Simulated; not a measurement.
# Charge state 0 of Ge_Al in AlN (P6_3mc), part 2 of 2

One charge state (0) of a substitutional impurity in AlN (P6_3mc), run in a cell of 72 host atoms with 1 Al taken out and 1 Ge put in.

Plane-wave PAW DFT, r2SCAN; relaxation and single points of a defect supercell.

So far: The structure; Relaxation, r2SCAN.

**3. Single point on the relaxed structure**

Level of this step: plane-wave PAW DFT, r2SCAN; single point of a neutral defect supercell on the structure relaxed with r2SCAN; PAW set soft_1.

Defect states can disperse in a cell of this size, so the energy is taken again at a 2×2×2 shifted mesh, on the relaxed structure. This run also reports how far each state near the gap is spread, and the spin density at the nuclei.

The sampling is now a 2×2×2 shifted mesh.

File q0_M1.point/input.yaml:

```yaml
crystal:
  checkpoint: "../q0_M1.relax.run"
  host: checkpoint
basis:
  ecutwfc: 500
  xc_grid: 2
hamiltonian:
  xc: r2scan
  pseudopotentials: { kind: paw, paw: { folder: soft_1 } }
kpoints:
  mp_grid: { grid: [2, 2, 2], shift: [0.5, 0.5, 0.5] }
magnetization:
  spin_polarized: true
  initial_magnetization: 1
  spin_locking: { lock_magnetization: hard }
scf:
  occupations: { method: fermi_dirac, width: 0.01 }
  max_iter: 60
output:
  forces: true
  eigenvalues: true
  charged_corrections:
    epsilon: [4.49, 4.49, 4.72]
    static_epsilon: [8.15, 8.15, 9.65]
    defect_position: [0.444444, 0.555556, 0.499602]
  eigenstates: { localisation: true }
  populations: true
  efg: {}
  band_densities: [{ bands: [v1, v1] }, { bands: [c1, c1] }]
  write_density: true
  write_potential: true
  volumetric_format: npy
  elf: true
checkpoint:
  read: "../q0_M1.relax.run"
  write: "../q0_M1.point.run"
  compress: false
  write_wavefunctions: false
  write_every: 100000
```

Started as:

```
$ dft run input.yaml --threads 4 --pin off --max-ram 7536MiB --backend cpu --events-out ev --progress --plain --runs-dir out
```

Numbers of over 12 decimals in the logs are rounded to 6 here.

Output:

```text
[...]
crystal.checkpoint: the structure is that of <dir>, a `relax` run, at its step 10: its result, under r2scan at a charge of 0 e; 72 atoms read, 0 with a starting moment; crystal.structure_sha256 for this input is
[...]
Crystal: 72 atoms, lattice volume = 748.907 Å³
Basis set: ecut = 500 eV, 18913 PW (Γ), exchange–correlation on 144×144×150 points (8 copies of the dense FFT grid, shifted against one another)
Bands: 222, of which v1, the nominal top of the filled ones, is band 150 counted from 1 (149 counted from 0)
Symmetry: 1 space group operations
[...]
k-points: 4 of 8 (time reversal used)
[...]
Stability of the state it starts from, as read at its close in the collinear treatment: not read, because the mixer in use, unlike msr1, does not test its closes by its own steps (another_mixer); its run was given moments
Starting moments: Σ|m| = 1 μB on 72 of 72 sites; this step starts from the density that it was given
[...]
SCF iter   9: F=-37182.559692 eV  HF=-37182.559692 eV  |F-HF|=2.45e-9  |Δ(HF+E_count)|=   2.58e-8  Δρ=8.24e-7 (↑8.24e-7 ↓7.95e-7)  dr2=1.40e-8  dr2_τ=1.33e-10  dr2_m=3.79e-10  M=1.000 μB ∫|m|=1.179 μB  ethr=2.68e-11  ⟨swp⟩=6.8  Hψ=7659  notcnv=0
SCF 1 converged in 9 iterations: F = -37182.559692 eV  dr2 = 1.40e-8
[...]
this state was not tested for a lower state beside it, because the mixer in use, unlike msr1, does not test its closes by its own steps (another_mixer; see scf.mixing.algorithm and scf.lower_state_search)
SCF converged after 9 iterations
Magnetization: 1.0000 μB (150.0000 up, 149.0000 down)
Absolute magnetization: 1.1550 μB (∫|ρ↑−ρ↓|, with the PAW one-centre terms)
[...]
Per-site moments (μB) at R_I (Å): [(0.000325383, 0.776861), (-1.652964215242207e-5, 0.778958), (0.00703981, 0.777074), [... 69 left out ...]
Free energy (F): -37182.559692 eV
[...]
Internal energy: -37182.559692 eV  (E = F + TS)
E sigma→0 (E₀):  -37182.559692 eV
Fermi energy:    11.366629 (↑ 11.647346, ↓ 9.352537) eV
[...]
--- Forces (eV/Å), atoms counted from 1 ---
  atom   1  Al     0.02241647    -0.01846313    -0.02670170
  atom   2  Al    -0.06758416    -0.00012452    -0.04048483
  [... 8 atoms left out ...]
  atom  11  N      0.04818641    -0.01385150     0.02285592
  [... 22 atoms left out ...]
  atom  34  Ge     0.01066234     0.09734034    -0.02929395
  atom  35  N      0.00753351    -0.04393057     0.04334998
  atom  36  N     -0.03649389     0.02327612     0.01747737
  [... 3 atoms left out ...]
  atom  40  N     -0.04165193    -0.01466094    -0.00053275
  atom  41  Al     0.02282192    -0.01355581    -0.02347761
  atom  42  Al    -0.03012411     0.01100851    -0.02519221
  atom  43  N      0.02321585    -0.05072786     0.02894018
  [... 22 atoms left out ...]
  atom  66  Al    -0.02999934     0.02818715    -0.02647861
  [... 6 atoms left out ...]
  max |Σ_I F_I| component: 5.97e-3 eV/Å
--- PAW observables at the nuclei: V_zz in 10²¹ V/m², potentials from the cell's mean, atoms counted from 1 ---
  [... 2 lines on atoms farther from the defect left out ...]
  atom   2  Al V_zz =    -0.591712   η = 0.5813   by run symmetry: allowed
            electrostatic potential = -1230.861991 V   contact ρ = 10108.065475 e/Å³   contact ρ_s (e/Å³): all electrons -0.068184, valence -0.064365
  [... 16 lines on atoms farther from the defect left out ...]
  atom  11  N  V_zz =    +2.588071   η = 0.1444   by run symmetry: allowed
[...]
atom  34  Ge V_zz =    -3.887358   η = 0.7273   by run symmetry: allowed
[...]
atom  35  N  V_zz =    +2.612435   η = 0.1411   by run symmetry: allowed
[...]
atom  36  N  V_zz =    +0.220153   η = 0.5898   by run symmetry: allowed
[...]
atom  40  N  V_zz =    +2.509318   η = 0.3154   by run symmetry: allowed
[...]
atom  41  Al V_zz =    +0.971748   η = 0.4082   by run symmetry: allowed
[...]
atom  42  Al V_zz =    +0.579874   η = 0.5305   by run symmetry: allowed
[...]
atom  43  N  V_zz =    +3.713806   η = 0.0257   by run symmetry: allowed
[...]
atom  66  Al V_zz =    +0.617513   η = 0.6241   by run symmetry: allowed
[...]
--- Band table (eV; the first three rows and the last of 8) ---
[...]
[... further k-points left out ...]
--- Löwdin populations: 72 sites ---
  site symbol       q [e]    m [muB]
     0     Al      1.8626     0.0012
     1     Al      1.8824     0.0180
  [... 8 atoms left out ...]
    10      N      5.9876     0.1719
  [... 22 atoms left out ...]
    33     Ge     13.0941     0.2929
    34      N      5.9861     0.1640
    35      N      6.0717    -0.0009
  [... 3 atoms left out ...]
    39      N      5.9890     0.1536
    40     Al      1.8689     0.0020
    41     Al      1.8692     0.0021
    42      N      5.9554    -0.0063
  [... 22 atoms left out ...]
    65     Al      1.8693     0.0024
  [... 6 atoms left out ...]
  spilling = 0.008215 (of n_electrons = 299.000000)
--- Band densities, each state counted as filled ---
  window                                       electrons  max residual (eV)  cut levels
  bands: [v1, v1]                    1.000000 + 1.000000             2.6e-4           0
  bands: [c1, c1]                    1.000000 + 1.000000             1.8e-4           0
```

Run time: 3.4 min. Hardware: 4 threads of Arm Neoverse V1, shared host; peak memory 4.7 GiB; 13 min of CPU time.

Under r2SCAN at a 2×2×2 shifted mesh the largest force component on this structure is 0.10 eV/Å.

States next to the filling edge at the first k-point, on the run's own zero (eigenstates.tsv). The participation number counts the atoms that a state is spread over, of 72; bands count from 0.

| spin | band | energy (eV) | occupation | participation | largest share on | share |
| --- | --- | --- | --- | --- | --- | --- |
| down | 143 | 6.464 | 1.00 | 44.7 | N52 | 0.04 |
| down | 144 | 6.480 | 1.00 | 43.6 | N55 | 0.04 |
| down | 145 | 6.655 | 1.00 | 45.0 | N35 | 0.04 |
| down | 146 | 6.680 | 1.00 | 38.8 | N27 | 0.04 |
| down | 147 | 6.693 | 1.00 | 37.7 | N51 | 0.05 |
| down | 148 | 6.814 | 1.00 | 46.6 | N12 | 0.03 |
| down | 149 | 11.992 | 0.00 | 9.1 | Ge34 | 0.24 |
| down | 150 | 12.831 | 0.00 | 37.3 | Ge34 | 0.10 |
| down | 151 | 12.980 | 0.00 | 59.5 | Ge34 | 0.05 |
| down | 152 | 13.134 | 0.00 | 62.7 | Ge34 | 0.04 |
| down | 153 | 13.194 | 0.00 | 64.2 | Ge34 | 0.03 |
| up | 144 | 6.459 | 1.00 | 43.4 | N55 | 0.04 |
| up | 145 | 6.630 | 1.00 | 45.3 | N20 | 0.04 |
| up | 146 | 6.664 | 1.00 | 38.6 | N36 | 0.05 |
| up | 147 | 6.671 | 1.00 | 37.9 | N56 | 0.04 |
| up | 148 | 6.793 | 1.00 | 46.4 | N51 | 0.03 |
| up | 149 | 10.877 | 1.00 | 7.1 | Ge34 | 0.28 |
| up | 150 | 12.582 | 0.00 | 19.5 | Ge34 | 0.17 |
| up | 151 | 12.926 | 0.00 | 49.1 | Ge34 | 0.07 |
| up | 152 | 13.079 | 0.00 | 60.3 | Ge34 | 0.05 |
| up | 153 | 13.143 | 0.00 | 63.4 | Ge34 | 0.03 |
| up | 154 | 13.279 | 0.00 | 66.7 | Al50 | 0.03 |

Under r2SCAN at the first k-point of a 2×2×2 shifted mesh, the highest filled state is spin up, spread over 7 of 72 atoms, and the lowest empty one, 1.12 eV above it, is spin down, spread over 9 of 72 atoms.

Löwdin populations of the atoms near the centre, and their excess over far atoms of the same element, which can also hold differences between inequivalent host sites (the log counts sites from 0):

| atom | distance from the centre (Å) | electrons | excess |
| --- | --- | --- | --- |
| Ge34 | 0.19 | 13.094 | - |
| N43 | 1.79 | 5.955 | -0.114 |
| N35 | 2.03 | 5.986 | -0.084 |
| N11 | 2.04 | 5.988 | -0.082 |
| N40 | 2.07 | 5.989 | -0.081 |
| Al41 | 3.04 | 1.869 | 0.004 |
| Al42 | 3.09 | 1.869 | 0.005 |
| N36 | 3.09 | 6.072 | 0.002 |

The largest moments in the atoms' spheres: N11 0.14, N35 0.13, N40 0.12, Ge34 0.11, N59 0.01, N47 0.01 μB.

Contact couplings A = (2/3) μ0 ge μB gN μN ρs / (2S h), for each element's most abundant magnetic isotope:

| atom | isotope | distance from the centre (Å) | contact spin density (e/Å³) | A (MHz) |
| --- | --- | --- | --- | --- |
| Ge34 | 73Ge | 0.19 | 27.2 | -631.5 |
| N40 | 14N | 2.07 | 1.62 | 77.7 |
| N11 | 14N | 2.04 | 1.62 | 77.7 |
| N35 | 14N | 2.03 | 1.58 | 75.5 |
| Al45 | 27Al | 3.15 | 0.0823 | 14.2 |
| Al2 | 27Al | 3.09 | -0.0682 | -11.8 |
| Al26 | 27Al | 3.10 | -0.0665 | -11.5 |
| Al53 | 27Al | 5.35 | 0.0498 | 8.6 |
| Al29 | 27Al | 5.35 | 0.0480 | 8.3 |
| Al13 | 27Al | 3.10 | -0.0474 | -8.2 |

Spin density in the ac plane at fractional y = 0.556, through the centre, with atoms of Al and N and Ge within 0.45 Å of it.

Ten even steps from '0' (-0.08 e/Å³) to '9' (0.32 e/Å³), each cell a mean:
```
22222222222222222222222222
22222222222222222222222222
22222222222222222222222222
22222222222222222222222222
22222222222222222222222222
21222222122322222222212222
21111221122432111221111222
22211221124983211211122222
22111221112332111221122222
22222211222222211222222222
22222111223222211112222222
22221111122012211111222222
22221122112222122112222222
22222122212221122122222222
22222212211221121122222222
22222211111221111222222222
22222221122222111222222222
22222212222112222122222222
22222222221111222222222222
22222222221111222222222222
22222222221112222222222222
22222222222112222222222222
22222222222222222222222222
22222222222222222222222222
```
Columns run along a (9.3 Å), rows up along c (10.0 Å). Atoms in or near the plane, at fractional coordinates: Al at (0.11, 0.50), N at (0.11, 0.19), Al at (0.11, 0.00), N at (0.11, 0.69), Ge at (0.43, 0.51), N at (0.44, 0.19), Al at (0.45, 0.00), N at (0.45, 0.71), Al at (0.78, 0.50), N at (0.78, 0.19), Al at (0.78, 0.00), N at (0.78, 0.69).

ELF in the ac plane at fractional y = 0.556, through the centre, with atoms of Al and N and Ge within 0.45 Å of it. It is the smooth field of the valence electrons, not physical close to the nuclei.

Ten even steps from '0' (0.02) to '9' (0.85), each cell a mean:
```
83001788871003888850005888
74003788872004788861016888
52001466641002466531013676
21000133211111133210001243
23454311135665311134543111
78889831489889831589888512
99659961698349942797489723
89428951488569832796269723
69999830257887411589998511
37998410134554200269996200
11222111233223311112221222
50000454332213345520102677
83002787532113468860005888
74004787633333478862015788
52002576521111367641013566
20000234210000134310001243
23443211124443211123443111
78888731378888621478888512
99659951599569942798479723
89428951598249832797169723
69989731379999621589898512
37998410148997300259996200
12222122212221122212221122
51000477740001577620102677
```
Columns run along a (9.3 Å), rows up along c (10.0 Å). Atoms in or near the plane, at fractional coordinates: Al at (0.11, 0.50), N at (0.11, 0.19), Al at (0.11, 0.00), N at (0.11, 0.69), Ge at (0.43, 0.51), N at (0.44, 0.19), Al at (0.45, 0.00), N at (0.45, 0.71), Al at (0.78, 0.50), N at (0.78, 0.19), Al at (0.78, 0.00), N at (0.78, 0.69).

Valence density in the ac plane at fractional y = 0.556, through the centre, with atoms of Al and N and Ge within 0.45 Å of it. It is the smooth field of the valence electrons, not physical close to the nuclei.

Ten steps, logarithmic in the rise over the least value, from '_' (0 e/Å³) to '@' (26 e/Å³), each cell a mean:
```
..________..::::::..______....::::....______....::::
....______..::::....______....::::....______....::::
..__________......__________........__________......
____________________________________________________
__........________....::....__________......________
..::----::..____..::--====--..____..::------::..____
::==++++==::..__..::==++++==::..__..--++++++--..__..
::==++++==::..__..::==++++--::____..--++++++--..____
..--====--..______..::----::..____..::======::..____
__..::::::..______..::::::..________..::::::..______
__________________..==****--..______________________
..________........::**@@@@++........__________......
..________........::==####--..........______....::::
....____....::::......::::......::::..______....::::
..________........____________........________......
____________________________________________________
__........__________......____________......________
..::----::..______..::----::..____..::::----::..____
::==++++==::..__..::==++++==::..__..--==++++--..__..
::==++++==::..__..::==++++==::..__..--++++++--..__..
..--====--..______..--====--..____..::======::..____
__..::::::..______..::::::..________..::::::..______
____________________________________________________
..________..........________........__________......
```
Columns run along a (9.3 Å), rows up along c (10.0 Å). Atoms in or near the plane, at fractional coordinates: Al at (0.11, 0.50), N at (0.11, 0.19), Al at (0.11, 0.00), N at (0.11, 0.69), Ge at (0.43, 0.51), N at (0.44, 0.19), Al at (0.45, 0.00), N at (0.45, 0.71), Al at (0.78, 0.50), N at (0.78, 0.19), Al at (0.78, 0.00), N at (0.78, 0.69).

From the caveats of place-levels on the r2SCAN run of this state at a 2×2×2 shifted mesh, each cut to its opening words:

- charge 0 (1 μB): its displacements don't fall off away from the defect: farther atoms stand 0.014 Å off the host's places
- charge 0 (1 μB): flagged: stability check not made

**4. Summary of results**

| Property | Result |
| --- | --- |
| charge | 0 |
| total moment | 1.00 μB, locked in the input |
| energy gained in the first finished relaxation of this state as set up | 2.55 eV, from the randomly displaced start |
| largest displacement from the ideal sites | 0.19 Å |
| neighbours of Ge34 | N 1.98, N 1.98, N 1.99, N 2.02, Al 2.94, Al 2.94, Al 3.00 Å |
| move of Ge34 off its site | 0.19 Å |
| highest filled state at the first k-point | spin up, spread over 7 of 72 atoms |
| lowest empty state at the first k-point | 1.12 eV above it, spin down, spread over 9 of 72 atoms |
| largest contact hyperfine coupling | -631 MHz (73Ge, Ge34) |

In words: At charge 0 the cell relaxes by 2.55 eV from its start (a figure that depends in part on that start) in its first finished relaxation; after the last one (r2SCAN) atoms stand up to 0.19 Å from the ideal sites; at the first k-point the highest filled state is spread over 7 of 72 atoms and the lowest empty one lies 1.12 eV above it. place-levels (r2SCAN) holds charge 0 at 1 μB, and puts (+1/0) at 4.57 eV (no change of the lowest state) and (0/−1) at 3.73 eV (no change of the lowest state) above the valence top, with a gap of 4.88 eV. The energy fell by 2.550 eV from the randomly displaced start; against the sites as typed, Ge34 ends farthest off, by 0.19 Å, once the mean shift is taken out. Keep in mind: r2SCAN makes the gap too small and tends to spread out bound carriers.

[Logs are printed without paths, hosts, clocks, repeated set-up lines and the standing remarks that a program may print on its own settings, such as how far it seeks lower states.]

[Hosts, paths, dates, database ids (printed as entryN), source tags and the programs' standing remarks are cut or masked in the printed files.]

[A defect's name tells the site on which it was built; relaxed atoms can leave that site.]

[For some hosts the program warned that the k-mesh of the response run may be too coarse for force constants and the static dielectric constant; such warnings are not shown here.]
